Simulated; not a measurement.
**Computing U for Ce in CeIn5Rh**

Aim: a Hubbard U for Ce in CeIn5Rh from linear response, and how it converges.

Method: functionals named at each step; plane waves, U on orthogonalised atomic orbitals unless named otherwise, collinear spin, no spin–orbit coupling.

In doubt: a part-filled 4f shell, where there is one, can sit in one of many states, so energies may not be the lowest and differences between runs may mislead; warnings of the run leave room for a lower electronic state (step 5), so energies may not be the lowest and differences between runs may mislead.

**1. Set-up**

It takes space group P4/mmm (No. 123, tetragonal). The conventional cell has a = 4.696 Å, b = 4.696 Å, c = 7.536 Å, α = 90.00°, β = 90.00°, γ = 90.00°. Nearest to Ce lie 12 In at 3.28 to 3.32 Å. Nearest to In lie 8 In at 3.28 Å and 4 Ce at 3.32 Å. In has 2 Rh at 2.77 Å and 7 In at 2.94 to 3.32 Å and 2 Ce at 3.28 Å nearest. Nearest to Rh lie 8 In at 2.77 Å. Farther neighbours are not listed.

As a file:

```cif
data_structure
_symmetry_space_group_name_H-M 'P4/mmm'
_symmetry_Int_Tables_number 123
_cell_length_a 4.6955
_cell_length_b 4.6955
_cell_length_c 7.5362
_cell_angle_alpha 90.000
_cell_angle_beta 90.000
_cell_angle_gamma 90.000
_cell_volume 166.16
loop_
_atom_site_label
_atom_site_type_symbol
_atom_site_symmetry_multiplicity
_atom_site_Wyckoff_symbol
_atom_site_fract_x
_atom_site_fract_y
_atom_site_fract_z
_atom_site_occupancy
Ce1 Ce 1 a 0.00000 0.00000 0.00000 1
In1 In 1 c 0.50000 0.50000 0.00000 1
In2 In 4 i 0.50000 0.00000 0.69518 1
Rh1 Rh 1 b 0.00000 0.00000 0.50000 1
```

The cell comes from a database of computed structures, and need not be the one that the compound takes in experiment.

Open 4f shells have many stationary orbital fillings and no spin–orbit coupling acts here, so energy differences of a few meV can stem from the filling and not from the order.

**2. Choosing the state**

The response depends on the magnetic state, so a state is chosen first, with a typed U.

One start converged, under PBE with U = 6.12 eV on Ce f, ortho-atomic projectors.

File input.yaml:

```yaml
crystal:
  lattice:
    - [4.69550091, 0.0, 0.0]
    - [0.0, 4.69550091, 0.0]
    - [0.0, 0.0, 7.5362368]
  atoms:
    - { symbol: Ce, position: [0.0, 0.0, 0.0], spin: 1.0 }
    - { symbol: In, position: [0.5, 0.5, 0.0] }
    - { symbol: In, position: [0.5, 0.0, 0.69518255] }
    - { symbol: In, position: [0.0, 0.5, 0.30481745] }
    - { symbol: In, position: [0.5, 0.0, 0.30481745] }
    - { symbol: In, position: [0.0, 0.5, 0.69518255] }
    - { symbol: Rh, position: [0.0, 0.0, 0.5] }
magnetization:
  spin_polarized: true
kpoints:
  mp_grid: { grid: [7, 7, 4] }
hamiltonian:
  xc: pbe
  hubbard:
    sites: [{ species: Ce, l: f, u_eff: 6.12 }]
    projectors: ortho-atomic
scf:
  occupations: { method: fermi_dirac, width: 0.1 }
output:
  eigenvalues: true
```

Launch:

```bash
$ dft run input.yaml --threads 4 --pin off --max-ram 14336MiB --backend cpu --events-out ev --progress --plain --runs-dir out
```

Numbers of over 12 decimals in the logs are rounded to 6 here.

The program printed:

```text
Engine: dft, aarch64-unknown-linux-gnu
Pseudopotentials: kind: paw
Pseudopotential: Ce, paw, valence charge 12, recommended cutoff 420 eV (normal), Ce.paw
Pseudopotential: In, paw, valence charge 13, recommended cutoff 420 eV (normal), In.paw
Pseudopotential: Rh, paw, valence charge 17, recommended cutoff 420 eV (normal), Rh.paw
Functional definition: PBE
  parameter kappa = 0.804
  parameter beta = 0.066725
  exchange = pbe_x(kappa = kappa, mu = beta*pi^2/3)
  correlation = pbe_c(beta = beta)
Crystal: 7 atoms, lattice volume = 166.157 Å³
Basis set: ecut = 420 eV, 3249 PW (Γ)
Bands: 65, of which v1, the nominal top of the filled ones, is band 47 counted from 1 (46 counted from 0)
Symmetry: 16 space group operations
Space group: P4/mmm (ITA 123), of the structure as read, at distance tolerance 5.5e-5 Å
Magnetic group: BNS 123.339 (UNI 999), of the structure as read, at distance tolerance 5.5e-5 Å
k-points: 30 of 196
Non-local potential: Ce, projectors of the file, l = 0: 3, l = 1: 2, l = 2: 2, l = 3: 3
Non-local potential: In, projectors of the file, l = 0: 2, l = 1: 2, l = 2: 2, l = 3: 2
Non-local potential: Rh, projectors of the file, l = 0: 3, l = 1: 2, l = 2: 2, l = 3: 1
PAW form: soft (Blöchl's): semilocal exchange-correlation on the pseudo side does not see the compensation charge
PAW one-centre angular grid: Ce, 590 points (default); XC on 64 Gauss nodes
PAW one-centre angular grid: In, 590 points (default); XC on 64 Gauss nodes
PAW one-centre angular grid: Rh, 590 points (default); XC on 64 Gauss nodes
[...]
Absolute magnetization: 1.1010 μB (∫|ρ↑−ρ↓|, with the PAW one-centre terms)
Spin contamination: 0.1193 ħ² per cell (⟨S²⟩ above its minimum at these occupations)
Per-site moments (μB) at R_I (Å): [(0.997997, 1.354920), (-0.00383561, 1.354920), (-0.00341514, 1.142826), (-0.00341514, 1.142826), (-0.00341514, 1.142826), (-0.00341514, 1.142826), (-0.011201, 1.142826)]
Free energy (F): -40970.155131 eV
Harris-Foulkes:  -40970.155131 eV  (|F-HF|=1.36e-9)
Internal energy: -40970.076149 eV  (E = F + TS)
E sigma→0 (E₀):  -40970.115640 eV
Entropy (-TS):   -0.078982 eV (-11.283 meV/atom)
Fermi energy:    12.614142 eV
--- Per-component energies (eV) ---
  E_band       = -240.598705
  E_kinetic    = 2161.794148
  E_local      = -8342.530460  (includes V_loc(G=0)·N_el)
  E_nonlocal   = 2148.643082
  E_hartree    = 3284.704589
  E_xc         = -1525.325261
  E_vxc        = -1027.660468  (∫ρ·V_xc dr)
  E_hubbard    = 0.195364  (on-site DFT+U / exact-exchange correction)
  E_vhub       = -2.779552  (the Hubbard potential's part of the band-sum identity)
  E_paw        = -29837.301297  (= ΣΔE_a)
  E_vpaw       = -1747.473885  (= ΣTr[D̂ρ^β])
  E_aug_tail   = 0.000995  (compensation charges beyond the density's cutoff)
  E_ewald      = -8860.257310
  E_smearing   = -0.078982  (= −TS)
  E_closure    = -0.000000  (closes the sum)
  Σ components = -40970.155131   (vs F -40970.155131, Δ=0.00e0)
--- Band table (eV; the first three rows and the last of 60) ---
  k-point 0 ↑: bands = [... 43 lower, 11.0961, 11.0961, 12.1172, 13.1118, 13.1118, 13.9494, 14.0733, 14.3117, ... 14 higher]
  k-point 1 ↑: bands = [... 43 lower, 10.9810, 10.9810, 12.3260, 12.5721, 12.9673, 12.9673, 14.5385, 14.5970, ... 14 higher]
  k-point 2 ↑: bands = [... 43 lower, 10.8484, 10.8484, 11.4695, 12.8938, 12.8938, 12.8941, 14.5372, 15.2760, ... 14 higher]
  k-point 29 ↓: bands = [... 43 lower, 10.9597, 11.1270, 11.4194, 11.8752, 11.8834, 13.3650, 14.6296, 14.8830, ... 14 higher]
Occupation matrices written to <dir>
[key lines of the parts left out:]
SCF converged after 18 iterations (10 of them in the search for the orbital order of the open f shells)
Magnetization: 0.9989 μB (47.4994 up, 46.5006 down)
```

Elapsed: 37 s, on 4 threads of Arm Neoverse V2, shared host; peak memory 0.93 GiB; 2.3 min of CPU time.

In the SCF lines HF is the Harris–Foulkes energy and dr2 the Hartree energy of the density residual, in eV; the loop may stop once dr2 is under the threshold and the program's other checks hold. Hψ counts applications of the Hamiltonian.

Spin moment in the sphere by atom:

```tsv
atom	spin moment in the sphere (μB)
Ce1	0.998
In2	-0.004
In3	-0.003
In4	-0.003
In5	-0.003
In6	-0.003
Rh7	-0.011
```

**3. PBE**

A run without U, to see what the plain functional makes of this start.

input.yaml, as its differences from that of step 2:

```diff
@@ -6,3 +6,3 @@
   atoms:
-    - { symbol: Ce, position: [0.0, 0.0, 0.0], spin: 1.0 }
+    - { symbol: Ce, position: [0.0, 0.0, 0.0], spin: 1.1 }
     - { symbol: In, position: [0.5, 0.5, 0.0] }
@@ -16,8 +16,5 @@
 kpoints:
-  mp_grid: { grid: [7, 7, 4] }
+  mp_grid: { grid: [7, 7, 5] }
 hamiltonian:
   xc: pbe
-  hubbard:
-    sites: [{ species: Ce, l: f, u_eff: 6.12 }]
-    projectors: ortho-atomic
 scf:
```

The program printed:

```text
[...]
Crystal: 7 atoms, lattice volume = 166.157 Å³
Basis set: ecut = 420 eV, 3249 PW (Γ)
Bands: 58, of which v1, the nominal top of the filled ones, is band 47 counted from 1 (46 counted from 0)
Symmetry: 16 space group operations
[...]
k-points: 30 of 245
[...]
Starting moments: Σ|m| = 1.1 μB on 1 of 7 sites
[...]
SCF iter   1: F=—  HF=-40981.911693 eV  |F-HF|=—  |Δ(HF+E_count)|=         —  Δρ=9.99e-2 (↑9.86e-2 ↓9.99e-2)  dr2=1.77e2  dr2_m=3.58e-1  M=0.268 μB ∫|m|=0.368 μB  β_m=0.30  ethr=3.10e-3  ⟨swp⟩=6.3  Hψ=11673  notcnv=0
[...]
SCF iter  14: F=-40970.884248 eV  HF=-40970.884248 eV  |F-HF|=4.47e-9  |Δ(HF+E_count)|=  5.89e-10  Δρ=1.12e-6 (↑1.12e-6 ↓3.12e-7)  dr2=5.38e-9  dr2_m=3.75e-10  M=0.769 μB ∫|m|=0.800 μB  ethr=4.84e-11  ⟨swp⟩=2.1  Hψ=10351  notcnv=0
SCF 1 converged in 14 iterations: F = -40970.884248 eV  dr2 = 5.38e-9
[...]
SCF converged after 14 iterations
Magnetization: 0.7694 μB (47.3847 up, 46.6153 down)
Absolute magnetization: 0.8011 μB (∫|ρ↑−ρ↓|, with the PAW one-centre terms)
[...]
Per-site moments (μB) at R_I (Å): [(0.669498, 1.354920), (0.011797, 1.354920), (0.00335494, 1.142826), (0.00335494, 1.142826), (0.00335494, 1.142826), (0.00335494, 1.142826), (-0.011258, 1.142826)]
Free energy (F): -40970.884248 eV
[...]
Internal energy: -40970.655050 eV  (E = F + TS)
E sigma→0 (E₀):  -40970.769649 eV
Entropy (-TS):   -0.229198 eV (-32.743 meV/atom)
Fermi energy:    12.474897 eV
[...]
--- Band table (eV; the first three rows and the last of 60) ---
  k-point 0 ↑: bands = [... 43 lower, 11.0181, 11.3433, 12.5552, 12.5552, 12.6369, 12.9467, 13.0839, 13.0839, ... 7 higher]
  k-point 1 ↑: bands = [... 43 lower, 10.9627, 11.6728, 12.2643, 12.4716, 12.4716, 12.9102, 12.9102, 12.9469, ... 7 higher]
  k-point 2 ↑: bands = [... 43 lower, 10.8567, 11.4412, 11.9670, 12.3630, 12.3630, 12.8569, 12.8569, 12.9471, ... 7 higher]
  k-point 29 ↓: bands = [... 43 lower, 10.9331, 11.1383, 11.2662, 11.7908, 11.8042, 13.0647, 13.1245, 13.2631, ... 7 higher]
```

Elapsed: 16 s, on 4 threads; peak memory 0.83 GiB; 59 s of CPU time.

Numbers from this step:

```
magnetization  : 0.769 μB
final state    : ferromagnetic
largest moment : 0.669 μB
```

**4. PBE, one cell**

The cheapest recipe shifts the site in the one cell.

input.yaml, as its differences from that of step 3:

```diff
@@ -16,5 +16,8 @@
 kpoints:
-  mp_grid: { grid: [7, 7, 5] }
+  mp_grid: { grid: [6, 6, 4] }
 hamiltonian:
   xc: pbe
+  hubbard:
+    sites: [{ species: Ce, l: f, u_eff: linear-response }]
+    projectors: ortho-atomic
 scf:
```

The program printed:

```text
[...]
davidson cushion auto → off  (block headroom 10 ≥ Hubbard manifold empty extent 7; pin scf.eigensolver.cushion to override)
LR-U cycle 1: input U_eff = [0.000] eV
Crystal: 7 atoms, lattice volume = 166.157 Å³
Basis set: ecut = 420 eV, 3249 PW (Γ)
Bands: 58, of which v1, the nominal top of the filled ones, is band 47 counted from 1 (46 counted from 0)
Symmetry: 16 space group operations
[...]
k-points: 30 of 144
[...]
Starting moments: Σ|m| = 1.1 μB on 1 of 7 sites
[...]
SCF iter   1: F=—  HF=-40981.626634 eV  |F-HF|=—  |Δ(HF+E_count)|=         —  Δρ=1.03e-1 (↑9.84e-2 ↓1.03e-1)  dr2=2.04e2  dr2_m=2.84e-1  M=0.882 μB ∫|m|=1.009 μB  β_m=0.30  ethr=1.00e-1  ⟨swp⟩=3.9  Hψ=9192  notcnv=0
[...]
SCF iter  10: F=—  HF=-40969.959317 eV  |F-HF|=—  |Δ(HF+E_count)|=   2.62e-1  Δρ=4.70e-2 (↑4.70e-2 ↓2.84e-2)  dr2=1.22e1  dr2_m=5.74e-1  M=2.319 μB ∫|m|=2.412 μB  β_m=0.30  ethr=6.29e-3  ⟨swp⟩=2.0  Hψ=6959  notcnv=0
[...]
spin-set hold released at iteration 10 (site moments contracting): the magnetisation degrees of freedom join the quasi-Newton model from the next iteration; the mixer history was flushed
SCF iter  11: F=—  HF=-40971.570459 eV  |F-HF|=—  |Δ(HF+E_count)|=    1.61e0  Δρ=8.77e-2 (↑8.77e-2 ↓2.06e-2)  dr2=1.34e1  dr2_m=4.07e0  M=0.234 μB ∫|m|=0.303 μB  β_m=0.16  ethr=6.29e-3  ⟨swp⟩=6.8  Hψ=9061  notcnv=0  defer=73
[...]
SCF iter  30: F=—  HF=-40970.880699 eV  |F-HF|=—  |Δ(HF+E_count)|=   1.31e-3  Δρ=8.98e-4 (↑8.98e-4 ↓2.76e-4)  dr2=1.17e-3  dr2_m=4.69e-4  M=0.778 μB ∫|m|=0.806 μB  β_m=0.88  ethr=1.45e-6  ⟨swp⟩=5.6  Hψ=15040  notcnv=0
eigensolver tolerance schedule: the retry pair's looser diagonalisation over-reported the residual by 0.16 of it (diagonalisation noise at 0.18 of the residual, at the tolerance the schedule requests for it); recorded, not acted on — ethr = c·dr2/N_el stays at c = 1.0e-1
SCF iter  31: F=—  HF=-40970.880816 eV  |F-HF|=—  |Δ(HF+E_count)|=   1.17e-4  Δρ=3.35e-4 (↑3.35e-4 ↓2.03e-4)  dr2=3.97e-4  dr2_m=4.38e-5  M=0.763 μB ∫|m|=0.790 μB  β_m=0.75  ethr=1.25e-6  ⟨swp⟩=4.8  Hψ=7910  notcnv=0
[...]
SCF iter  44: F=-40970.880777 eV  HF=-40970.880777 eV  |F-HF|=7.28e-12  |Δ(HF+E_count)|=    0.00e0  Δρ=2.51e-8 (↑2.51e-8 ↓1.76e-8)  dr2=3.30e-12  dr2_m=7.13e-14  M=0.758 μB ∫|m|=0.785 μB  ethr=1.66e-12 (applied; sched 1.00e-12)  ⟨swp⟩=2.0  Hψ=6709  notcnv=0
SCF 1 converged in 44 iterations: F = -40970.880777 eV  dr2 = 3.30e-12
[...]
Starting moments: Σ|m| = 1.1 μB on 1 of 7 sites; this step starts from the density that it was given
[...]
Converged-ψ floor refinement (derivative, response, wavefunction or occupation consumer): ⟨swp⟩=2.3  Hψ=6730  notcnv=0
SCF 2 converged in 11 iterations: F = -40970.866461 eV  dr2 = 3.57e-12
LR-U cycle 1: largest |computed − input| of the U and V asked for = 5.2203 eV
LR-U result after 1 cycle(s), on one cell, whose images are shifted too, at d_alpha = 0.0125 eV:
  orbit [0]: n₀ = 1.1463, χ₀ = -1.4580 eV⁻¹, χ = -0.1693 eV⁻¹, U = 5.220 eV (written back: yes)
Signs of the perturbation — each orbit's converged response is one sign's alone; on orbit [0], the minus sign is not solved: the plus sign's trace and free energy read its response alike
[...]
SCF 3 converged in 23 iterations: F = -40970.179507 eV  dr2 = 6.38e-9
SCF converged after 23 iterations
an eigenvalue changed by more than its tolerance at an iteration that met the thresholds in force, so the SCF went on 1 time: the last check found none over its tolerance
Magnetization: 0.9965 μB (47.4982 up, 46.5018 down)
Absolute magnetization: 1.0986 μB (∫|ρ↑−ρ↓|, with the PAW one-centre terms)
[...]
Per-site moments (μB) at R_I (Å): [(0.994082, 1.354920), (-0.0031058, 1.354920), (-0.00343638, 1.142826), (-0.00343638, 1.142826), (-0.00343638, 1.142826), (-0.00343638, 1.142826), (-0.012635, 1.142826)]
Free energy (F): -40970.179507 eV
[...]
Internal energy: -40970.096682 eV  (E = F + TS)
E sigma→0 (E₀):  -40970.138095 eV
Entropy (-TS):   -0.082825 eV (-11.832 meV/atom)
Fermi energy:    12.614151 eV
[...]
--- Band table (eV; the first three rows and the last of 60) ---
  k-point 0 ↑: bands = [... 43 lower, 11.0905, 11.0905, 12.1636, 13.1097, 13.1097, 13.9452, 14.0175, 14.3049, ... 7 higher]
  k-point 1 ↑: bands = [... 43 lower, 10.9770, 10.9770, 12.3107, 12.5978, 12.9540, 12.9540, 14.5451, 14.5932, ... 7 higher]
  k-point 2 ↑: bands = [... 43 lower, 10.8462, 10.8462, 11.4529, 12.8751, 12.8751, 12.9078, 14.5438, 15.1654, ... 7 higher]
  k-point 29 ↓: bands = [... 43 lower, 10.9698, 10.9698, 11.4007, 11.7326, 11.7326, 13.3463, 14.8842, 14.8842, ... 7 higher]
Occupation matrices written to <dir>
```

Wall time 79 s (4 threads); peak memory 1.1 GiB; 5.1 min of CPU time.

The response of each shell:

```tsv
site	electrons	χ₀ (1/eV)	χ (1/eV)	U (eV)
Ce1	1.146	-1.458	-0.1693	5.22
```

For Ce1 the on-site elements alone give 1/χ₀ − 1/χ = 5.22 eV, the inverses of the full matrices 5.22 eV, and the program reports 5.22 eV. The state, moments and gap printed next belong to the closing SCF at this U.

Numbers from this step:

| Quantity | Value |
| --- | --- |
| magnetization | 0.996 μB |
| final state | ferromagnetic |
| largest moment | 0.994 μB |

U on Ce is 5.22 eV. All images of the site are shifted together here, so the value is not converged.

**5. PBE, q-mesh 2×2×1**

A mesh of wavevectors stands for a supercell in which the shifted site is farther from its images.

input.yaml, as its differences from that of step 4:

```diff
@@ -22,2 +22,3 @@
     projectors: ortho-atomic
+    lr: { qmesh: [2, 2, 1] }
 scf:
```

The program printed:

```text
[...]
LR-U cycle 1: input U_eff = [0.000] eV
Crystal: 7 atoms, lattice volume = 166.157 Å³
Basis set: ecut = 420 eV, 3249 PW (Γ)
Bands: 58, of which v1, the nominal top of the filled ones, is band 47 counted from 1 (46 counted from 0)
Symmetry: 16 space group operations
[...]
k-points: 30 of 144
[...]
Starting moments: Σ|m| = 1.1 μB on 1 of 7 sites
[...]
SCF iter   1: F=—  HF=-40981.626634 eV  |F-HF|=—  |Δ(HF+E_count)|=         —  Δρ=1.03e-1 (↑9.84e-2 ↓1.03e-1)  dr2=2.04e2  dr2_m=2.84e-1  M=0.882 μB ∫|m|=1.009 μB  β_m=0.30  ethr=1.00e-1  ⟨swp⟩=3.9  Hψ=9192  notcnv=0
[...]
SCF iter  44: F=-40970.880777 eV  HF=-40970.880777 eV  |F-HF|=7.28e-12  |Δ(HF+E_count)|=    0.00e0  Δρ=2.51e-8 (↑2.51e-8 ↓1.76e-8)  dr2=3.30e-12  dr2_m=7.13e-14  M=0.758 μB ∫|m|=0.785 μB  ethr=1.66e-12 (applied; sched 1.00e-12)  ⟨swp⟩=2.0  Hψ=6709  notcnv=0
SCF 1 converged in 44 iterations: F = -40970.880777 eV  dr2 = 3.30e-12
[...]
LR-U reference ψ shed before the perturbed-orbit SCFs — 0.17 GiB of wavefunction and exchange-operator storage released
NSCF: frozen V_eff on 30 k-points
[...]
point 4 (+, 2.6e-2 eV away): F - F(close) = -2.346e-1 eV
  point 5 (+, 1.0e-1 eV away): F - F(close) = -5.520e-1 eV
  point 6 (+, 4.1e-1 eV away): F - F(close) = -6.196e-1 eV
  point 7 (+, 1.6e0 eV away): F - F(close) = -4.483e-1 eV
  point 8 (-, 2.6e-2 eV away): F - F(close) = -5.839e-2 eV
  point 9 (-, 1.0e-1 eV away): F - F(close) = +9.340e-2 eV
[...]
SCF 3 converged in 14 iterations: F = -40970.173319 eV  dr2 = 1.37e-9
The result is that of the SCF that stage 1 started: 1.6 eV lower in free energy than the state whose close was followed first; 59 iterations were spent on what was left
SCF converged after 14 iterations
[...]
Magnetization: 0.9970 μB (47.4985 up, 46.5015 down)
Absolute magnetization: 1.0990 μB (∫|ρ↑−ρ↓|, with the PAW one-centre terms)
[...]
Per-site moments (μB) at R_I (Å): [(0.994830, 1.354920), (-0.00315372, 1.354920), (-0.0034258, 1.142826), (-0.0034258, 1.142826), (-0.0034258, 1.142826), (-0.0034258, 1.142826), (-0.012504, 1.142826)]
Free energy (F): -40970.173319 eV
[...]
Internal energy: -40970.090663 eV  (E = F + TS)
E sigma→0 (E₀):  -40970.131991 eV
Entropy (-TS):   -0.082656 eV (-11.808 meV/atom)
Fermi energy:    12.615508 eV
[...]
--- Band table (eV; the first three rows and the last of 60) ---
  k-point 0 ↑: bands = [... 43 lower, 11.0914, 11.0914, 12.1539, 13.1096, 13.1096, 13.9452, 14.0295, 14.3053, ... 7 higher]
  k-point 1 ↑: bands = [... 43 lower, 10.9775, 10.9775, 12.3130, 12.5921, 12.9566, 12.9566, 14.5443, 14.5933, ... 7 higher]
  k-point 2 ↑: bands = [... 43 lower, 10.8464, 10.8464, 11.4547, 12.8790, 12.8790, 12.9042, 14.5429, 15.2347, ... 7 higher]
  k-point 29 ↓: bands = [... 43 lower, 10.9702, 10.9702, 11.4017, 11.7324, 11.7324, 13.3465, 14.9025, 14.9025, ... 7 higher]
Occupation matrices written to <dir>
```

Wall time 6.2 min (4 threads); peak memory 2.5 GiB; 24 min of CPU time.

The response of each shell:

```tsv
site	electrons	χ₀ (1/eV)	χ (1/eV)	U (eV)
Ce1	1.146	-3.379	-0.1755	5.38
```

For Ce1 the on-site elements alone give 1/χ₀ − 1/χ = 5.40 eV, the inverses of the full matrices 5.34 eV, and the program reports 5.38 eV, after an interpolation towards a dense mesh that it makes on unshifted meshes and on single cells of several shells. The state, moments and gap printed next belong to the closing SCF at this U.

Numbers from this step:

- magnetization: 0.997 μB
- final state: ferromagnetic
- largest moment: 0.995 μB

U on Ce is 5.38 eV here against 5.22 eV (+3 %) in the run that differs in the way the response is sampled alone (PBE, one cell), at 4.8 times its CPU time. Only one of the two values carries the program's interpolation, which is part of the difference.

(Part 1 of 2 ends here.)

[Logs and program files are shortened in this print: banners, set-up blocks, solver, clock and traceback lines can be left out without a mark of their own.]

[Logs are printed without paths, hosts, clocks, repeated set-up lines and the standing remarks that a program may print on its own settings, such as how far it seeks lower states.]

[Hosts, paths, dates, database ids (printed as entryN), source tags and the programs' standing remarks are cut or masked in the printed files.]

[Where a cell is said to come from a database of computed structures, the database is the Materials Project.]
